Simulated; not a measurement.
# V_S in Li9S3N (Pm-3m): charge-transition levels and formation energies

Wanted: the transition levels of a vacancy in Li9S3N (Pm-3m), from a cell of 104 host atoms with 1 S taken out.

Calculated with an electronic-structure code; place-levels on PBEsol runs: charge-transition levels and formation energies with image-charge correction and potential alignment at the atomic sites.

**1. The starting structure**

The cell holds 103 atoms: 72 Li, 23 S and 8 N. Its edges and angles: a = 10.909 Å, b = 10.909 Å, c = 10.909 Å, α = 90.0°, β = 90.0°, γ = 90.0°. It derives from Li9S3N (space group Pm-3m). Nearest the centre at fractional (0.250, 0.500, 0.750): Li16 at 2.48 Å, Li19 at 2.48 Å, Li44 at 2.48 Å, Li40 at 2.48 Å, Li48 at 2.48 Å, Li41 at 2.48 Å, Li17 at 2.48 Å, Li21 at 2.48 Å.

Screening for the image-charge correction: ε∞ = 4.54, ε0 = 11.18, from a response run on this crystal (DFPT, PBEsol) at that run's own cell.

The cell's shortest repeat is 10.9 Å.

**2. The runs of each charge state**

Levels follow from differences of total energies between charge states, each relaxed by itself.

Random displacements of about 0.05 Å break the site symmetry at the start, so that the relaxation can reach a distorted minimum if there is one. Forces are taken at one point at (¼, ¼, ¼). The cell holds 1 electron more than the neutral one, with a uniform background that keeps it neutral on the whole. The electron count is odd, so at least one spin is unpaired; this run locks the moment at 1 μB.

The sampling was tested on the host first: at the k-points planned (1x1x1 shifted 0.25 0.25 0.25) its energy lies 0.000 eV an atom from the dense-mesh value, under the bound of 0.02 eV set for this test; that bounds the host's error, not the defect's.

One state's input; the others differ in charge, spin, start and seed, and in occupations where the table says so.

File qm1_M1.relax/input.yaml:

```yaml
crystal:
  lattice:
    - [5.45472802, 0.0, 0.0]
    - [0.0, 5.45472802, 0.0]
    - [0.0, 0.0, 5.45472802]
  atoms:
    - { symbol: Li, position: [0.78303726, 0.21696274, 0.78303726] }
    - { symbol: Li, position: [0.21696274, 0.21696274, 0.21696274] }
    - { symbol: Li, position: [0.78303726, 0.78303726, 0.78303726] }
    - { symbol: Li, position: [0.21696274, 0.78303726, 0.21696274] }
    - { symbol: Li, position: [0.78303726, 0.21696274, 0.21696274] }
    - { symbol: Li, position: [0.78303726, 0.78303726, 0.21696274] }
    - { symbol: Li, position: [0.5, 0.5, 0.5] }
    - { symbol: Li, position: [0.21696274, 0.78303726, 0.78303726] }
    - { symbol: Li, position: [0.21696274, 0.21696274, 0.78303726] }
    - { symbol: S, position: [0.5, 0.5, 0.0] }
    - { symbol: S, position: [0.0, 0.5, 0.5] }
    - { symbol: S, position: [0.5, 0.0, 0.5] }
    - { symbol: "N", position: [0.0, 0.0, 0.0] }
  supercell: [2, 2, 2]
  defects: [{ vacancy: 50 }]
total_charge: -1
basis:
  ecutwfc: 420
  xc_grid: 2
hamiltonian:
  xc: pbesol
kpoints:
  mp_grid: { grid: [1, 1, 1], shift: [0.25, 0.25, 0.25] }
magnetization:
  spin_polarized: true
  initial_magnetization: 1
  spin_locking: { lock_magnetization: hard }
scf:
  occupations: { method: fixed }
  max_iter: 60
output:
  forces: true
  charged_corrections: { epsilon: 4.54, static_epsilon: 11.18 }
relax:
  f_tol: 0.02
  max_steps: 80
  random_displacement: { amplitude: 0.05, seed: 3786 }
checkpoint:
  write: "../qm1_M1.relax.run"
  compress: false
  write_wavefunctions: true
  write_every: 100000
```

Launch:

```
$ dft run input.yaml --threads 4 --pin off --max-ram 7536MiB --backend cpu --events-out ev --progress --plain --runs-dir out
```

Defect states can disperse in a cell of this size, so the energy is taken again at a 2×2×2 shifted mesh, on the relaxed structure.

The run of this state that the levels use, under PBEsol:

File qm1_M1.point/input.yaml:

```yaml
crystal:
  checkpoint: "../qm1_M1.relax.run"
  host: checkpoint
total_charge: -1
basis:
  ecutwfc: 420
  xc_grid: 2
hamiltonian:
  xc: pbesol
kpoints:
  mp_grid: { grid: [2, 2, 2], shift: [0.5, 0.5, 0.5] }
magnetization:
  spin_polarized: true
  initial_magnetization: 1
  spin_locking: { lock_magnetization: hard }
scf:
  occupations: { method: fermi_dirac, width: 0.01 }
  max_iter: 60
output:
  forces: true
  eigenvalues: true
  charged_corrections:
    epsilon: 4.54
    static_epsilon: 11.18
    defect_position: [0.25, 0.5, 0.75]
  eigenstates: { localisation: true }
  populations: true
  efg: {}
checkpoint:
  read: "../qm1_M1.relax.run"
  write: "../qm1_M1.point.run"
  compress: false
  write_wavefunctions: false
  write_every: 100000
```

Relaxations under PBEsol at one point at (¼, ¼, ¼); times on 4 threads of Intel Xeon 6975P-C (Granite Rapids), shared host:

| charge | moment (μB) | occupations | outcome | steps | largest displacement against the far atoms (Å) | time |
| --- | --- | --- | --- | --- | --- | --- |
| −1 | 1 | fixed | converged | 4 | 0.11 | 1.9 min |
| 0 | 0 | fixed | converged | 4 | 0.12 | 51 s |
| +1 | 1 | fixed | converged | 4 | 0.18 | 1.8 min |
| +2 | 0 | fixed | converged | 5 | 0.26 | 67 s |

Single points under PBEsol at a 2×2×2 shifted mesh; times on 4 threads of Intel Xeon 6975P-C (Granite Rapids), shared host:

| charge | moment (μB) | occupations | outcome | time |
| --- | --- | --- | --- | --- |
| −1 | 1 | fermi-dirac | converged | 4.9 min |
| 0 | 0 | fermi-dirac | converged | 1.7 min |
| +1 | 1 | fermi-dirac | converged | 3.6 min |
| +2 | 0 | fermi-dirac | converged | 1.7 min |

Distances (Å) from the ideal centre to the nearest atoms after relaxation with PBEsol:

| charge | moment (μB) | 1. | 2. | 3. | 4. | 5. | 6. |
| --- | --- | --- | --- | --- | --- | --- | --- |
| −1 | 1 | Li 2.45 | Li 2.45 | Li 2.46 | Li 2.46 | Li 2.46 | Li 2.47 |
| 0 | 0 | Li 2.45 | Li 2.45 | Li 2.46 | Li 2.46 | Li 2.47 | Li 2.47 |
| +1 | 1 | Li 2.58 | Li 2.58 | Li 2.58 | Li 2.59 | Li 2.59 | Li 2.59 |
| +2 | 0 | Li 2.73 | Li 2.73 | Li 2.74 | Li 2.74 | Li 2.74 | Li 2.74 |

**3. place-levels, PBEsol**

A charged cell interacts with its images and the background, and its potential has another zero than the host's. place-levels removes the first by a point-charge model, screened by the static dielectric constant since the ions have relaxed around the charge, and the second by comparing potentials at atoms far from the defect.

The host is a run of the defect-free crystal in the same cutoffs, grids and k-points, so that basis and sampling errors cancel in part in the differences. Its band edges come from a run of the primitive cell that searches the zone for them. Chemical potentials are energies per atom of S (S12 rings, Pnnm, not the stable S8 form), run with the same functional and cutoff.

File levels.point.yaml:

```yaml
host:
  run: host.point.run
  levels_from: { run: edges.point.run }
states: [qm1_M1.point.run, q0.point.run, qp1_M1.point.run, qp2.point.run]
geometry_from:
  qm1_M1.point.run: qm1_M1.relax.run
  q0.point.run: q0.relax.run
  qp1_M1.point.run: qp1_M1.relax.run
  qp2.point.run: qp2.relax.run
  host.point.run: host.relax.run
chemical_potentials:
  S:
    energy: -884.879081
    dataset: "<sha256 of the dataset>"
epsilon: 4.54
static_epsilon: 11.18
vertical:
  - { from: qm1_M1.point.run, to: qm1_M1.point_neutral.run }
  - { from: qp1_M1.point.run, to: qp1_M1.point_neutral.run }
  - { from: qp2.point.run, to: qp2.point_neutral.run }
```

Launch:

```
$ dft place-levels levels.point.yaml -- --threads 4 --pin off --max-ram 7536MiB
```

Numbers of over 12 decimals in the logs are rounded to 6 here.

What it wrote:

```text
[... repeated set-up lines and file paths are left out, and long positions are rounded to six places ...]
(+2/+1) 0.568 eV above the valence edge, 1.797 eV under the conduction edge
(+1/0) 1.260 eV above the valence edge, 1.105 eV under the conduction edge
(0/-1) 2.429 eV above the valence edge (+3.012 eV without the band-filling correction), in the conduction band
formation energy of charge +2: +2.807 eV with the Fermi level at the valence edge
formation energy of charge +1: +3.374 eV with the Fermi level at the valence edge
formation energy of charge 0: +4.635 eV with the Fermi level at the valence edge
formation energy of charge -1: +7.064 eV with the Fermi level at the valence edge
vertical -1 to 0: no energy, since no alignment is typed
  the change from vertical[0].from (qm1_M1.point.run) to vertical[0].to (qm1_M1.point_neutral.run): by its potential at epsilon 4.54 it is spread over the cell along a vector, with an rms radius of about 9.1 Å (5.3 5.3 5.3 Å across the planes of the cell's [...]
vertical +1 to 0: no energy, since no alignment is typed
  the change from vertical[1].from (qp1_M1.point.run) to vertical[1].to (qp1_M1.point_neutral.run): by its potential at epsilon 4.54 it stands at 0.250 0.500 0.750, with an rms radius of about 2.3 Å (1.3 1.4 1.3 Å across the planes of the cell's vectors); [...]
vertical +2 to 0: no energy, since no alignment is typed
  the change from vertical[2].from (qp2.point.run) to vertical[2].to (qp2.point_neutral.run): by its potential at epsilon 4.54 it stands at 0.250 0.500 0.750, with an rms radius of about 2.8 Å (1.6 1.6 1.6 Å across the planes of the cell's vectors); [...]
  edges by pbesol of host.levels_from (edges.point.run), its mesh sampled to repeats of 27.27 Å (the valence edge +0.075 eV and the conduction edge -0.572 eV from those of the host's own run), gap 2.365 eV; the host is sampled to repeats of 30.86 Å
  the defect's cells are sampled to repeats of 30.86 Å, like sampling
  charge +2: -38111.7159 eV with its correction of +0.343 eV, at epsilon 11.18, aligned at sites: -0.1636 eV, mean over 57 atomic sites at or beyond 5.45 Å from the defect at [0.2500, 0.5000, 0.7500], with -0.000256 for the charge's moments and without [...]
  charge +1: -38107.4629 eV with its correction of +0.004 eV, at epsilon 11.18, aligned at sites: -0.1631 eV, mean over 57 atomic sites at or beyond 5.45 Å from the defect at [0.2500, 0.5000, 0.7500], with -0.000119 for the charge's moments and without [...]
  charge 0: +0.000 eV for its dipole among its images, +0.000 omitted
  charge -1: -38095.8205 eV with its correction of +0.291 eV, at epsilon 11.18, aligned at sites: -0.1237 eV, mean over 57 atomic sites at or beyond 5.45 Å from the defect at [0.2500, 0.5000, 0.7500], with +0.000000 for the charge's moments and without [...]
  of states[3] (qp2.point.run): it parts from the run that its charge is read beside by 2 carriers, of which the mean alone is read, by its potential at epsilon 4.54, taken for that of held ions (one typed too small widens it): that is narrow, but one of them [...]
  of states[0] (qm1_M1.point.run): it parts from the run at its places by a charge that spreads by about 5.3 Å along one vector (1.9 Å or more is wide), by its potential at epsilon 4.54, taken for that of held ions (one typed too small widens it), where the [...]
  of vertical[0].from (qm1_M1.point.run): its displacements don't fall off away from the defect: farther atoms stand 0.01 Å off the host's places. [...]
  of vertical[0].to (qm1_M1.point_neutral.run): its displacements don't fall off away from the defect: farther atoms stand 0.01 Å off the host's places. [...]
  of vertical[2].from (qp2.point.run): its displacements don't fall off away from the defect: farther atoms stand 0.018 Å off the host's places. [...]
  of vertical[2].to (qp2.point_neutral.run): its displacements don't fall off away from the defect: farther atoms stand 0.018 Å off the host's places. [...]
```

The job ended after 0.48 s (4 threads of Intel Xeon 6975P-C (Granite Rapids), shared host).

Under PBEsol the gap is 2.37 eV, (+2/+1) 0.57, (+1/0) 1.26, (0/−1) 2.43 (outside the gap) (with band filling) eV.

Levels between the charges placed, in eV above the valence top:

|  | gap (eV) | (+2/+1) | (+1/0) | (0/−1) |
| --- | --- | --- | --- | --- |
| PBEsol | 2.37 | 0.57 | 1.26 | 2.43 |

Corrections by state:

| charge | moment (μB) | image terms and alignment (eV) | band filling (eV) | ε used | over the lowest of its charge, as the program ranks them, band filling apart (eV) |
| --- | --- | --- | --- | --- | --- |
| +2 | 0.0 | 0.343 | - | 11.18 | 0.000 |
| +1 | 1.0 | 0.004 | - | 11.18 | 0.000 |
| 0 | 0.0 | 0.000 | - | - | 0.000 |
| −1 | 1.0 | 0.291 | -0.583 | 11.18 | 0.000 |

The charged structures listed were also run neutral, and place-levels reads from each pair, by the potential or the spins, how wide the charge is by which they differ; that can be the carrier of either run.

| charge | rms radius (Å) | spread where it is widest against the cell (Å) | wide from (Å) | reading |
| --- | --- | --- | --- | --- |
| +2 | 2.8 | 1.61 | 1.89 | narrow |
| +1 | 2.3 | 1.40 | 1.89 | narrow |
| −1 | 9.1 | 5.27 | 1.89 | wide |

The neutral runs of these pairs need not share the spin of the lowest neutral state, and very wide values only mean spread over the cell.

From the program's caveats on the states, each cut to its opening words:

- charge +2: it parts from the run that its charge is read beside by 2 carriers, of which the mean alone is read, by its potential at epsilon 4.54, taken for that of held [...]
- charge +2: its displacements don't fall off away from the defect: farther atoms stand 0.018 Å off the host's places
- charge −1 (1 μB): it parts from the run at its places by a charge that spreads by about 5.3 Å along one vector (1.9 Å or more is wide), by its potential at epsilon 4.54, taken [...]
- charge −1 (1 μB): a band-filling correction moves a carrier to the host's band edge, which changes its energy by -0.583 eV
- charge −1 (1 μB): its displacements don't fall off away from the defect: farther atoms stand 0.01 Å off the host's places

Chemical potentials of the elements' reference phases, run alike. Formation energy by charge state (elemental references; gap 2.37 eV):

| charge | at valence top (eV) | at conduction bottom (eV) | correction included (eV) |
| --- | --- | --- | --- |
| +2 | 2.81 | 7.54 | 0.34 |
| +1 | 3.37 | 5.74 | 0.00 |
| 0 | 4.63 | 4.63 | 0.00 |
| −1 | 7.06 | 4.70 | -0.29 |

Fermi level (eV), lowest formation energy (eV) and a bar from the least value:
```
     0.00       2.81 
     0.21       3.24 #######
     0.43       3.67 ##############
     0.64       4.02 ####################
     0.86       4.23 #######################
     1.07       4.45 ###########################
     1.29       4.63 ##############################
     1.51       4.63 ##############################
     1.72       4.63 ##############################
     1.94       4.63 ##############################
     2.15       4.63 ##############################
     2.37       4.63 ##############################
```

**4. The same at the relaxations' own k-points**

The relaxations' own energies give the levels at their sampling, for comparison.

File levels.relax_mesh.yaml:

```yaml
host:
  run: host.relax.run
  levels_from: { run: edges.relax.run }
states: [qm1_M1.relax.run, q0.relax.run, qp1_M1.relax.run, qp2.relax.run]
chemical_potentials:
  S:
    energy: -884.879081
    dataset: "<sha256 of the dataset>"
```

Launch:

```
$ dft place-levels levels.relax_mesh.yaml -- --threads 4 --pin off --max-ram 7536MiB
```

What it wrote:

```text
(+2/+1) 0.569 eV above the valence edge, 1.796 eV under the conduction edge
(+1/0) 1.260 eV above the valence edge, 1.105 eV under the conduction edge
[...]
formation energy of charge +2: +2.805 eV with the Fermi level at the valence edge
formation energy of charge +1: +3.374 eV with the Fermi level at the valence edge
formation energy of charge 0: +4.634 eV with the Fermi level at the valence edge
formation energy of charge -1: +7.064 eV with the Fermi level at the valence edge
  edges by pbesol of host.levels_from (edges.relax.run), its mesh sampled to repeats of 27.27 Å (the valence edge +0.075 eV and the conduction edge -0.572 eV from those of the host's own run), gap 2.365 eV; the host is sampled to repeats of 15.43 Å
[... the lines on each state left out ...]
```

It took 0.27 s on 4 threads.

Levels between neighbouring charges, in eV above the valence top:

|  | gap (eV) | (+2/+1) | (+1/0) | (0/−1) |
| --- | --- | --- | --- | --- |
| one point at (¼, ¼, ¼) | 2.37 | 0.57 | 1.26 | 2.43 |
| a 2×2×2 shifted mesh | 2.37 | 0.57 | 1.26 | 2.43 |

Going from one point at (¼, ¼, ¼) to a 2×2×2 shifted mesh moves the levels that carry no band-filling term by up to 0.00 eV and formation energies against the elements by up to 0.00 eV; band-filling terms, which differ between samplings, are in these energies.

**5. Levels against the band edges, LDA**

LDA on the same structure is run to see how far the result rests on the functional, though not on the errors that semilocal functionals share; the sampling changes too, to one point at (¼, ¼, ¼), so differences hold both changes.

File qm1_M1.lda/input.yaml:

```yaml
crystal:
  checkpoint: "../qm1_M1.relax.run"
  host: checkpoint
total_charge: -1
basis:
  ecutwfc: 420
  xc_grid: 2
hamiltonian:
  xc: lda
kpoints:
  mp_grid: { grid: [1, 1, 1], shift: [0.25, 0.25, 0.25] }
magnetization:
  spin_polarized: true
  initial_magnetization: 1
  spin_locking: { lock_magnetization: hard }
scf:
  occupations: { method: fermi_dirac, width: 0.01 }
  max_iter: 60
output:
  forces: true
  eigenvalues: true
  charged_corrections:
    epsilon: 4.54
    static_epsilon: 11.18
    defect_position: [0.25, 0.5, 0.75]
checkpoint:
  write: "../qm1_M1.lda.run"
  compress: false
  write_wavefunctions: false
  write_every: 100000
```

It took 41 s on 4 threads; peak memory 3.8 GiB.

File levels.lda.yaml:

```yaml
host:
  run: host.lda.run
  levels_from: { run: edges.lda.run }
states: [qm1_M1.lda.run, q0.lda.run, qp1_M1.lda.run, qp2.lda.run]
geometry_from:
  qm1_M1.lda.run: qm1_M1.relax.run
  q0.lda.run: q0.relax.run
  qp1_M1.lda.run: qp1_M1.relax.run
  qp2.lda.run: qp2.relax.run
  host.lda.run: host.relax.run
chemical_potentials:
  S:
    energy: -869.479588
    dataset: "<sha256 of the dataset>"
```

Launch:

```
$ dft place-levels levels.lda.yaml -- --threads 4 --pin off --max-ram 7536MiB
```

What it wrote:

```text
(+2/+1) 0.778 eV above the valence edge, 1.585 eV under the conduction edge
(+1/0) 1.293 eV above the valence edge, 1.070 eV under the conduction edge
[...]
formation energy of charge +2: +2.753 eV with the Fermi level at the valence edge
formation energy of charge +1: +3.532 eV with the Fermi level at the valence edge
formation energy of charge 0: +4.825 eV with the Fermi level at the valence edge
formation energy of charge -1: +7.222 eV with the Fermi level at the valence edge
  edges by lda of host.levels_from (edges.lda.run), its mesh sampled to repeats of 27.27 Å (the valence edge +0.076 eV and the conduction edge -0.571 eV from those of the host's own run), gap 2.363 eV; the host is sampled to repeats of 15.43 Å
[... the lines on each state left out ...]
```

Run time: 0.26 s. Hardware: 4 threads.

Under LDA the gap is 2.36 eV, (+2/+1) 0.78, (+1/0) 1.29, (0/−1) 2.40 (outside the gap) (with band filling) eV.

**6. Side by side**

Levels between neighbouring charges, in eV above each run's own valence top:

|  | gap (eV) | (+2/+1) | (+1/0) | (0/−1) | CPU time a state at this stage (restarts are quicker than cold starts) |
| --- | --- | --- | --- | --- | --- |
| PBEsol, 2×2×2 shifted mesh | 2.37 | 0.57 | 1.26 | 2.43 | 11 min |
| LDA on PBEsol structures, (¼, ¼, ¼) | 2.36 | 0.78 | 1.29 | 2.40 | 99 s |

**7. Results**

* gap of the host: 2.37 eV (PBEsol)
* level (plus 2/plus 1): 0.57 eV above the valence top
* level (plus 1/0): 1.26 eV above the valence top
* level (0/minus 1): 2.43 eV above the valence top, past the conduction bottom (3.01 eV above the valence top without the band-filling term)
* lowest of the charges placed, just above the valence top (0.02 eV): +2
* lowest of the charges placed, just below the conduction bottom (0.02 eV): 0
* lowest formation energy at mid-gap of the charges run, elemental references: 4.56 eV

**Reading.** Of the charges placed (−1, 0, +1 and +2), the lowest changes at 0.57 eV (+2/+1) and 1.26 eV (+1/0) above the valence top, in a gap of 2.37 eV. Charges above +2 were not placed, so these runs say nothing of levels that involve them. States placed: +2 at 0 μB; +1 at 1 μB; 0 at 0 μB; −1 at 1 μB. Other spin states or structures, where not listed, weren't placed. The program finds carriers beyond a band edge of the host and adds a band-filling term at charge −1 (-0.58 eV); steps to such a charge show no bound level, and a defect level inside a band would be read the same way. Going from one point at (¼, ¼, ¼) to a 2×2×2 shifted mesh moves the levels that carry no band-filling term by up to 0.00 eV and formation energies against the elements by up to 0.00 eV; band-filling terms, which differ between samplings, are in these energies. What this leaves open: PBEsol makes the gap too small and tends to spread out bound carriers; where a gas molecule sets a chemical potential or the host's formation energy, its binding is uncorrected.

[Logs are printed without paths, hosts, clocks, repeated set-up lines and the standing remarks that a program may print on its own settings, such as how far it seeks lower states.]

[Hosts, paths, dates, database ids (printed as entryN), source tags and the programs' standing remarks are cut or masked in the printed files.]

[Where a table of states has a column of steps, it counts the stored structures, which are thinned; the runs took as many ionic steps or more.]

[A defect's name tells the site on which it was built; relaxed atoms can leave that site.]

[For some hosts the program warned that the k-mesh of the response run may be too coarse for force constants and the static dielectric constant; such warnings are not shown here.]
